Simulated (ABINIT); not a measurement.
# K2PtC2 (P-3m1): changed settings of a GW run in ABINIT

What do changed inputs do to GW on K2PtC2 (P-3m1)?

Method: LDA and many-body steps on it, plane waves, in ABINIT 10.8.3.

## (1) The structure

The structure is trigonal, space group P-3m1 (No. 164). The conventional cell has a = 5.138 Å, b = 5.138 Å, c = 5.195 Å, α = 90.00°, β = 90.00°, γ = 120.00°. Nearest to K lie 6 C at 3.01 to 3.46 Å and 3 Pt at 3.30 Å. Nearest to Pt lie 4 C at 1.96 to 3.23 Å and 6 K at 3.30 Å. Nearest to C lie 1 C at 1.27 Å and 2 Pt at 1.96 to 3.23 Å and 6 K at 3.01 to 3.46 Å. Farther neighbours are not listed.

The cell and positions are those that the Materials Project relaxed with its own functionals (PBE, PBE+U or r2SCAN), kept fixed. Spin-orbit coupling is left out unless a step names it.

## (2) Screening, 3×3×2 mesh, 61 bands, screening to 87.1 eV

This step: ABINIT 10.8.3; RPA screening on LDA, plane waves, norm-conserving pseudopotentials.

The RPA dielectric matrix is built and inverted for each q.

Contents of run.abi:

```
acell 3*1.0 Angstrom
rprim 
  5.138339320813 -0.000000000003 0.000000000000
  -2.569169660404 4.449932385090 0.000000000000
  0.000000000000 0.000000000000 5.194543300000
ntypat 3
znucl 19 78 6
natom 5
typat 1 1 2 3 3
xred 
  0.333333333333 0.666666666667 0.778237730000
  0.666666666667 0.333333333333 0.221762270000
  0.000000000000 0.000000000000 0.500000000000
  0.000000000000 0.000000000000 0.877886530000
  0.000000000000 0.000000000000 0.122113470000
pp_dirpath "pseudos"
pseudos "K.upf, Pt.upf, C.upf"
ecut 37
ngkpt 3 3 2
nshiftk 1
shiftk 0 0 0
kptopt 1
chksymbreak 0
istwfk *1
occopt 1
irdwfk 1
optdriver 3
nband 61
ecuteps 3.2
inclvkb 2
awtr 1
symchi 1
indata_prefix "in"
outdata_prefix "out"
tmpdata_prefix "tmp"
```

Launch:

```bash
$ OMP_NUM_THREADS=1 mpirun -n 4 abinit run.abi > log
```

Log:

```text
.Version 10.8.3 of ABINIT. v10.8.2 released Aug 2026.

 Symmetries : space group P-3 m 1 (#164); Bravais hP (primitive hexag.)
[... echo of the input left out ...]
== DATASET  1 ==================================================================
-   mpi_nproc: 4, omp_nthreads: 1 (-1 if OMP is not activated)

--- !DatasetInfo
iteration_state: {dtset: 1, }
dimensions: {natom: 5, nkpt: 6, mband: 61, nsppol: 1, nspinor: 1, nspden: 1, mpw: 8625, }
cutoff_energies: {ecut:  37.0, pawecutdg:  -1.0, }
electrons: {nelect:   4.40000000E+01, charge:   0.00000000E+00, occopt:   1.00000000E+00, tsmear:   1.00000000E-02, }

 SCREENING: Calculation of the susceptibility and dielectric matrices

 Based on a program developped by R.W. Godby, V. Olevano, G. Onida, and L. Reining.
 Incorporated in ABINIT by V. Olevano, G.-M. Rignanese, and M. Torrent.
.Using double precision arithmetic ; gwpc =  8

[... cell and pseudopotentials left out ...]
--------------------------------------------------------------------------------

 ==== K-mesh for the wavefunctions ====
 Number of points in the irreducible wedge :     6
[... list of points left out ...]
 Together with 12 symmetry operations and time-reversal symmetry
 yields    18 points in the full Brillouin Zone.

 ==== Q-mesh for the screening function ====
 Number of points in the irreducible wedge :     6
[... list of points left out ...]
 Together with 12 symmetry operations and time-reversal symmetry
 yields    18 points in the full Brillouin Zone.

 setmesh: FFT mesh size selected  =    30x   30x   36
          total number of points  =        32400

 vcoul_init : cutoff-mode = AUXILIARY_FUNCTION
 q-points for optical limit:   1
     1)      0.000010    0.000020    0.000030

- screening: taking advantage of time-reversal symmetry
- Maximum band index for partially occupied states nbvw = 22
- Remaining bands to be divided among processors   nbcw = 39
- Number of bands treated by each node ~9

 Number of electrons calculated from density =   44.0000; Expected =   44.0000
 average of density, n =  0.054895
 r_s =    1.6323
 omega_plasma =   22.6007 [eV]

 calculating chi0 at frequencies [eV] :
  1    0.000000E+00    0.000000E+00
  2    0.000000E+00    2.260070E+01

--------------------------------------------------------------------------------
  q-point number  1        q = ( 0.000000, 0.000000, 0.000000) [r.l.u.]
--------------------------------------------------------------------------------
[... chi0 elements left out ...]
 For q-point:  0.000010 0.000020 0.000030
  dielectric constant =  28.4490
  dielectric constant without local fields =  35.6229

  Average fulfillment of the sum rule on Im[epsilon] for q-point    1 :     35.27  [%]
[... wings left out ...]
  q-point number  2        q = ( 0.333333, 0.000000, 0.000000) [r.l.u.]
--------------------------------------------------------------------------------
[... chi0 elements left out ...]
  Average fulfillment of the sum rule on Im[epsilon] for q-point    2 :     45.69  [%]

 [... 4 further q-points ...]
```

Wall time 21 s (4 MPI ranks of Arm Neoverse V1, shared host); peak memory 1.1 GiB.

Numbers from this step:

```yaml
eps_infinity_with_local_fields_on_this_mesh_along_the_program_s_q_direction: 28.45
the_same_without_local_fields: 35.62
plasma_frequency: 22.60 eV
plane_waves_in_the_screening_matrix: 211
```

Local fields lower ε∞ by 20 %. On a Γ-centred mesh this coarse the value itself is usually too large, while a short band sum pulls it down.

## (3) Base

The self-energy is evaluated for the states that the input lists, and the levels follow from it, in one-shot runs by the linearised quasiparticle equation.

This step: G0W0 on LDA, plane waves, norm-conserving pseudopotentials.

Changes to run.abi since step 2:

```diff
@@ -26,8 +26,19 @@
 irdwfk 1
-optdriver 3
+optdriver 4
 nband 61
+gwcalctyp 0
+ecutsigx 37
+symsigma 1
+nkptgw 3
+kptgw 
+  0.0000000000 0.0000000000 0.5000000000
+  0.3333333333 0.0000000000 0.5000000000
+  0.0000000000 0.0000000000 0.0000000000
+bdgw 
+  21 24
+  21 24
+  21 24
 ecuteps 3.2
-inclvkb 2
-awtr 1
-symchi 1
+irdscr 1
+ppmodel 1
 indata_prefix "in"
```

Log:

```text
.Version 10.8.3 of ABINIT. v10.8.2 released Aug 2026.

 Symmetries : space group P-3 m 1 (#164); Bravais hP (primitive hexag.)
[... echo of the input left out ...]
== DATASET  1 ==================================================================
-   mpi_nproc: 4, omp_nthreads: 1 (-1 if OMP is not activated)

--- !DatasetInfo
iteration_state: {dtset: 1, }
dimensions: {natom: 5, nkpt: 6, mband: 61, nsppol: 1, nspinor: 1, nspden: 1, mpw: 8625, }
cutoff_energies: {ecut:  37.0, pawecutdg:  -1.0, }
electrons: {nelect:   4.40000000E+01, charge:   0.00000000E+00, occopt:   1.00000000E+00, tsmear:   1.00000000E-02, }

 SIGMA: Calculation of the GW corrections

 Based on a program developped by R.W. Godby, V. Olevano, G. Onida, and L. Reining.
 Incorporated in ABINIT by V. Olevano, G.-M. Rignanese, and M. Torrent.
.Using double precision arithmetic ; gwpc =  8

[... cell and pseudopotentials left out ...]
--------------------------------------------------------------------------------

 ==== K-mesh for the wavefunctions ====
 Number of points in the irreducible wedge :     6
[... list of points left out ...]
 Together with 12 symmetry operations and time-reversal symmetry
 yields    18 points in the full Brillouin Zone.

 ==== Q-mesh for screening function ====
 Number of points in the irreducible wedge :     6
[... list of points left out ...]
 Together with 12 symmetry operations and time-reversal symmetry
 yields    18 points in the full Brillouin Zone.

 vcoul_init : cutoff-mode = AUXILIARY_FUNCTION
 q-points for optical limit:   1
     1)      0.000010    0.000020    0.000030
 setmesh: FFT mesh size selected  =    48x   48x   54
          total number of points  =       124416

 Number of electrons calculated from density =   44.0000; Expected =   44.0000
 average of density, n =  0.054895
 r_s =    1.6323
 omega_plasma =   22.6007 [eV]

 === KS Band Gaps ===
  >>>> For spin  1
   Minimum direct gap =   1.1707 [eV], located at k-point      :   0.3333  0.0000  0.5000
   Fundamental gap    =   1.1416 [eV], Top of valence bands at :   0.0000  0.0000  0.5000
                                       Bottom of conduction at :   0.3333  0.0000  0.5000
 SIGMA fundamental parameters:
 PLASMON POLE MODEL  1
 number of plane-waves for SigmaX                 8589
 number of plane-waves for SigmaC and W            211
 number of plane-waves for wavefunctions          8589
 number of bands                                    61
 number of independent spin polarizations            1
 number of spinorial components                      1
 number of k-points in IBZ                           6
 number of q-points in IBZ                           6
 number of symmetry operations                      12
 number of k-points in BZ                           18
 number of q-points in BZ                           18
 number of frequencies for dSigma/dE                 9
 frequency step for dSigma/dE [eV]                0.25
 number of omega for Sigma on real axis              0
 max omega for Sigma on real axis  [eV]           0.00
 zcut for avoiding poles [eV]                     0.10

 EPSILON^-1 parameters (SCR file):
 dimension of the eps^-1 matrix on file            211
 dimension of the eps^-1 matrix used               211
 number of plane-waves for wavefunctions          8589
 number of bands                                    61
 number of q-points in IBZ                           6
 number of frequencies                               2
 number of real frequencies                          1
 number of imag frequencies                          1

 matrix elements of self-energy operator (all in [eV])

 Perturbative Calculation

--- !SelfEnergy_ee
iteration_state: {dtset: 1, }
kpoint     : [   0.000,    0.000,    0.500, ]
spin       : 1
KS_gap     :    2.019
QP_gap     :    3.193
Delta_QP_KS:    1.175
data: !SigmaeeData |
     Band     E0 <VxcDFT>   SigX SigC(E0)      Z dSigC/dE  Sig(E)    E-E0       E
       21   3.802 -18.380 -21.546   3.652   0.768  -0.302 -18.007   0.373   4.175
       22   3.802 -18.380 -21.546   3.652   0.768  -0.302 -18.007   0.373   4.175
       23   5.821 -11.100  -6.618  -2.545   0.799  -0.252  -9.553   1.548   7.369
       24   5.821 -11.100  -6.618  -2.545   0.799  -0.252  -9.553   1.548   7.369

--- !SelfEnergy_ee
iteration_state: {dtset: 1, }
kpoint     : [   0.333,    0.000,    0.500, ]
spin       : 1
KS_gap     :    1.171
QP_gap     :    1.952
Delta_QP_KS:    0.782
data: !SigmaeeData |
     Band     E0 <VxcDFT>   SigX SigC(E0)      Z dSigC/dE  Sig(E)    E-E0       E
       21   3.751 -18.317 -21.517   3.667   0.769  -0.300 -17.958   0.360   4.110
       22   3.773 -18.261 -21.416   3.634   0.768  -0.301 -17.893   0.368   4.142
[...]
--- !SelfEnergy_ee
iteration_state: {dtset: 1, }
kpoint     : [   0.000,    0.000,    0.000, ]
spin       : 1
KS_gap     :    4.930
QP_gap     :    5.762
Delta_QP_KS:    0.832
data: !SigmaeeData |
     Band     E0 <VxcDFT>   SigX SigC(E0)      Z dSigC/dE  Sig(E)    E-E0       E
[...]
22   2.347 -19.266 -23.897   4.910   0.747  -0.338 -19.057   0.208   2.556
       23   7.278  -9.570  -5.253  -3.048   0.820  -0.220  -8.530   1.040   8.318
       24   7.775  -7.757  -3.120  -3.298   0.824  -0.213  -6.653   1.104   8.878

== END DATASET(S) ==============================================================
================================================================================

 -outvars: echo values of variables after computation  --------
           etotal      0.0000000000E+00
            nband          61
             nkpt           6
          spgroup         164
 [... the other variables as echoed above ...]

 Calculation completed.
```

Run time: 8.8 s. Hardware: 4 MPI ranks; peak memory 0.8 GiB; 35 s of CPU time.

Numbers from this step:

```yaml
g0w0_gap_on_the_points_computed: 1.919 eV
starting_gap_on_the_mesh: 1.142 eV
k_of_the_valence_top: 0, 0, 0.5
k_of_the_conduction_bottom: 0.3333, 0, 0.5
z_at_the_valence_top: 0.768
z_at_the_conduction_bottom: 0.807
least_direct_g0w0_gap_on_the_computed_points: 1.952 eV
```

The gap on the mesh goes from 1.14 eV to 1.92 eV, a correction of +0.78 eV.

## (4) No symmetry in the self-energy

Changes to run.abi since step 3:

```diff
@@ -30,3 +30,3 @@
 ecutsigx 37
-symsigma 1
+symsigma 0
 nkptgw 3
```

Log:

```text
.Version 10.8.3 of ABINIT. v10.8.2 released Aug 2026.

 Symmetries : space group P-3 m 1 (#164); Bravais hP (primitive hexag.)
[... echo of the input left out ...]
== DATASET  1 ==================================================================
-   mpi_nproc: 4, omp_nthreads: 1 (-1 if OMP is not activated)

--- !DatasetInfo
iteration_state: {dtset: 1, }
dimensions: {natom: 5, nkpt: 6, mband: 61, nsppol: 1, nspinor: 1, nspden: 1, mpw: 8625, }
cutoff_energies: {ecut:  37.0, pawecutdg:  -1.0, }
electrons: {nelect:   4.40000000E+01, charge:   0.00000000E+00, occopt:   1.00000000E+00, tsmear:   1.00000000E-02, }

 SIGMA: Calculation of the GW corrections

 Based on a program developped by R.W. Godby, V. Olevano, G. Onida, and L. Reining.
 Incorporated in ABINIT by V. Olevano, G.-M. Rignanese, and M. Torrent.
.Using double precision arithmetic ; gwpc =  8

[... cell and pseudopotentials left out ...]
--------------------------------------------------------------------------------

 ==== K-mesh for the wavefunctions ====
 Number of points in the irreducible wedge :     6
[... list of points left out ...]
 Together with 12 symmetry operations and time-reversal symmetry
 yields    18 points in the full Brillouin Zone.

 ==== Q-mesh for screening function ====
 Number of points in the irreducible wedge :     6
[... list of points left out ...]
 Together with 12 symmetry operations and time-reversal symmetry
 yields    18 points in the full Brillouin Zone.

 vcoul_init : cutoff-mode = AUXILIARY_FUNCTION
 q-points for optical limit:   1
     1)      0.000010    0.000020    0.000030
 setmesh: FFT mesh size selected  =    48x   48x   54
          total number of points  =       124416

 Number of electrons calculated from density =   44.0000; Expected =   44.0000
[...]
number of plane-waves for wavefunctions          8589
 number of bands                                    61
 number of q-points in IBZ                           6
 number of frequencies                               2
 number of real frequencies                          1
 number of imag frequencies                          1

 matrix elements of self-energy operator (all in [eV])

 Perturbative Calculation

--- !SelfEnergy_ee
iteration_state: {dtset: 1, }
kpoint     : [   0.000,    0.000,    0.500, ]
spin       : 1
KS_gap     :    2.019
QP_gap     :    3.193
Delta_QP_KS:    1.175
data: !SigmaeeData |
     Band     E0 <VxcDFT>   SigX SigC(E0)      Z dSigC/dE  Sig(E)    E-E0       E
       21   3.802 -18.380 -21.546   3.652   0.768  -0.302 -18.007   0.373   4.175
       22   3.802 -18.380 -21.546   3.652   0.768  -0.302 -18.007   0.373   4.175
       23   5.821 -11.100  -6.618  -2.545   0.799  -0.252  -9.553   1.548   7.369
[...]
--- !SelfEnergy_ee
iteration_state: {dtset: 1, }
kpoint     : [   0.333,    0.000,    0.500, ]
spin       : 1
KS_gap     :    1.171
QP_gap     :    1.952
Delta_QP_KS:    0.782
data: !SigmaeeData |
     Band     E0 <VxcDFT>   SigX SigC(E0)      Z dSigC/dE  Sig(E)    E-E0       E
[...]
--- !SelfEnergy_ee
iteration_state: {dtset: 1, }
kpoint     : [   0.000,    0.000,    0.000, ]
spin       : 1
KS_gap     :    4.930
QP_gap     :    5.762
Delta_QP_KS:    0.832
data: !SigmaeeData |
     Band     E0 <VxcDFT>   SigX SigC(E0)      Z dSigC/dE  Sig(E)    E-E0       E
[...]
23   7.278  -9.570  -5.253  -3.048   0.820  -0.220  -8.530   1.040   8.318
       24   7.775  -7.757  -3.120  -3.298   0.824  -0.213  -6.653   1.104   8.878

== END DATASET(S) ==============================================================
================================================================================

 -outvars: echo values of variables after computation  --------
           etotal      0.0000000000E+00
            nband          61
             nkpt           6
          spgroup         164
 [... the other variables as echoed above ...]

 Calculation completed.
```

Elapsed: 15 s, on 4 MPI ranks; peak memory 0.88 GiB; 60 s of CPU time.

This step gave:

| Item | Value |
| --- | --- |
| G0W0 gap on the points computed | 1.919 eV |
| starting gap on the mesh | 1.142 eV |
| k of the valence top | 0, 0, 0.5 |
| k of the conduction bottom | 0.3333, 0, 0.5 |
| Z at the valence top | 0.768 |
| Z at the conduction bottom | 0.807 |
| least direct G0W0 gap on the computed points | 1.952 eV |

Against G0W0 in ABINIT (3×3×2 mesh, 61 bands, screening to 87.1 eV, Godby-Needs plasmon pole), the gap moves by +0.000 eV.

## (5) Broadening of the poles

Changes to run.abi since step 4:

```diff
@@ -30,3 +30,3 @@
 ecutsigx 37
-symsigma 0
+symsigma 1
 nkptgw 3
@@ -43,2 +43,3 @@
 ppmodel 1
+zcut 1.0 eV
 indata_prefix "in"
```

Log:

```text
.Version 10.8.3 of ABINIT. v10.8.2 released Aug 2026.

 Symmetries : space group P-3 m 1 (#164); Bravais hP (primitive hexag.)
[... echo of the input left out ...]
== DATASET  1 ==================================================================
-   mpi_nproc: 4, omp_nthreads: 1 (-1 if OMP is not activated)

--- !DatasetInfo
iteration_state: {dtset: 1, }
dimensions: {natom: 5, nkpt: 6, mband: 61, nsppol: 1, nspinor: 1, nspden: 1, mpw: 8625, }
cutoff_energies: {ecut:  37.0, pawecutdg:  -1.0, }
[...]
Band     E0 <VxcDFT>   SigX SigC(E0)      Z dSigC/dE  Sig(E)    E-E0       E
[...]
23   7.278  -9.570  -5.253  -3.049   0.820  -0.219  -8.530   1.040   8.318
       24   7.775  -7.757  -3.120  -3.298   0.825  -0.212  -6.652   1.105   8.880

== END DATASET(S) ==============================================================
================================================================================

 -outvars: echo values of variables after computation  --------
           etotal      0.0000000000E+00
            nband          61
             nkpt           6
          spgroup         164
 [... the other variables as echoed above ...]

 Calculation completed.
```

The job ended after 8.7 s (4 MPI ranks; peak memory 0.8 GiB; 34 s of CPU time).

Numbers from this step:

| Quantity | Value |
| --- | --- |
| G0W0 gap on the points computed | 1.919 eV |
| starting gap on the mesh | 1.142 eV |
| k of the valence top | 0, 0, 0.5 |
| k of the conduction bottom | 0.3333, 0, 0.5 |
| least direct G0W0 gap on the computed points | 1.953 eV |

Against G0W0 in ABINIT (3×3×2 mesh, 61 bands, screening to 87.1 eV, Godby-Needs plasmon pole), the gap moves by +0.000 eV.

(Continued in part 2 of 2.)

[Paths, hosts, dates, memory and timing lines, banners, echoed tables and standing remarks are left out of the program output.]

[Logs are printed without paths, hosts, clocks, repeated set-up lines and the standing remarks that a program may print on its own settings, such as how far it seeks lower states.]

[Runs of the session that timed out or met a known fault of the program may be left out.]

[Hosts, paths, dates, database ids (printed as entryN), source tags and the programs' standing remarks are cut or masked in the printed files.]

[G0W0 gaps are taken among the corrected bands and points alone; a level outside them can change the order at an edge.]

[Where the unnamed code stands beside ABINIT at settings called matched, ABINIT's density can come from a denser mesh and the files from another edition; pairs whose starting gaps differed by over 0.03 eV were left out, so agreement reads better than it is.]
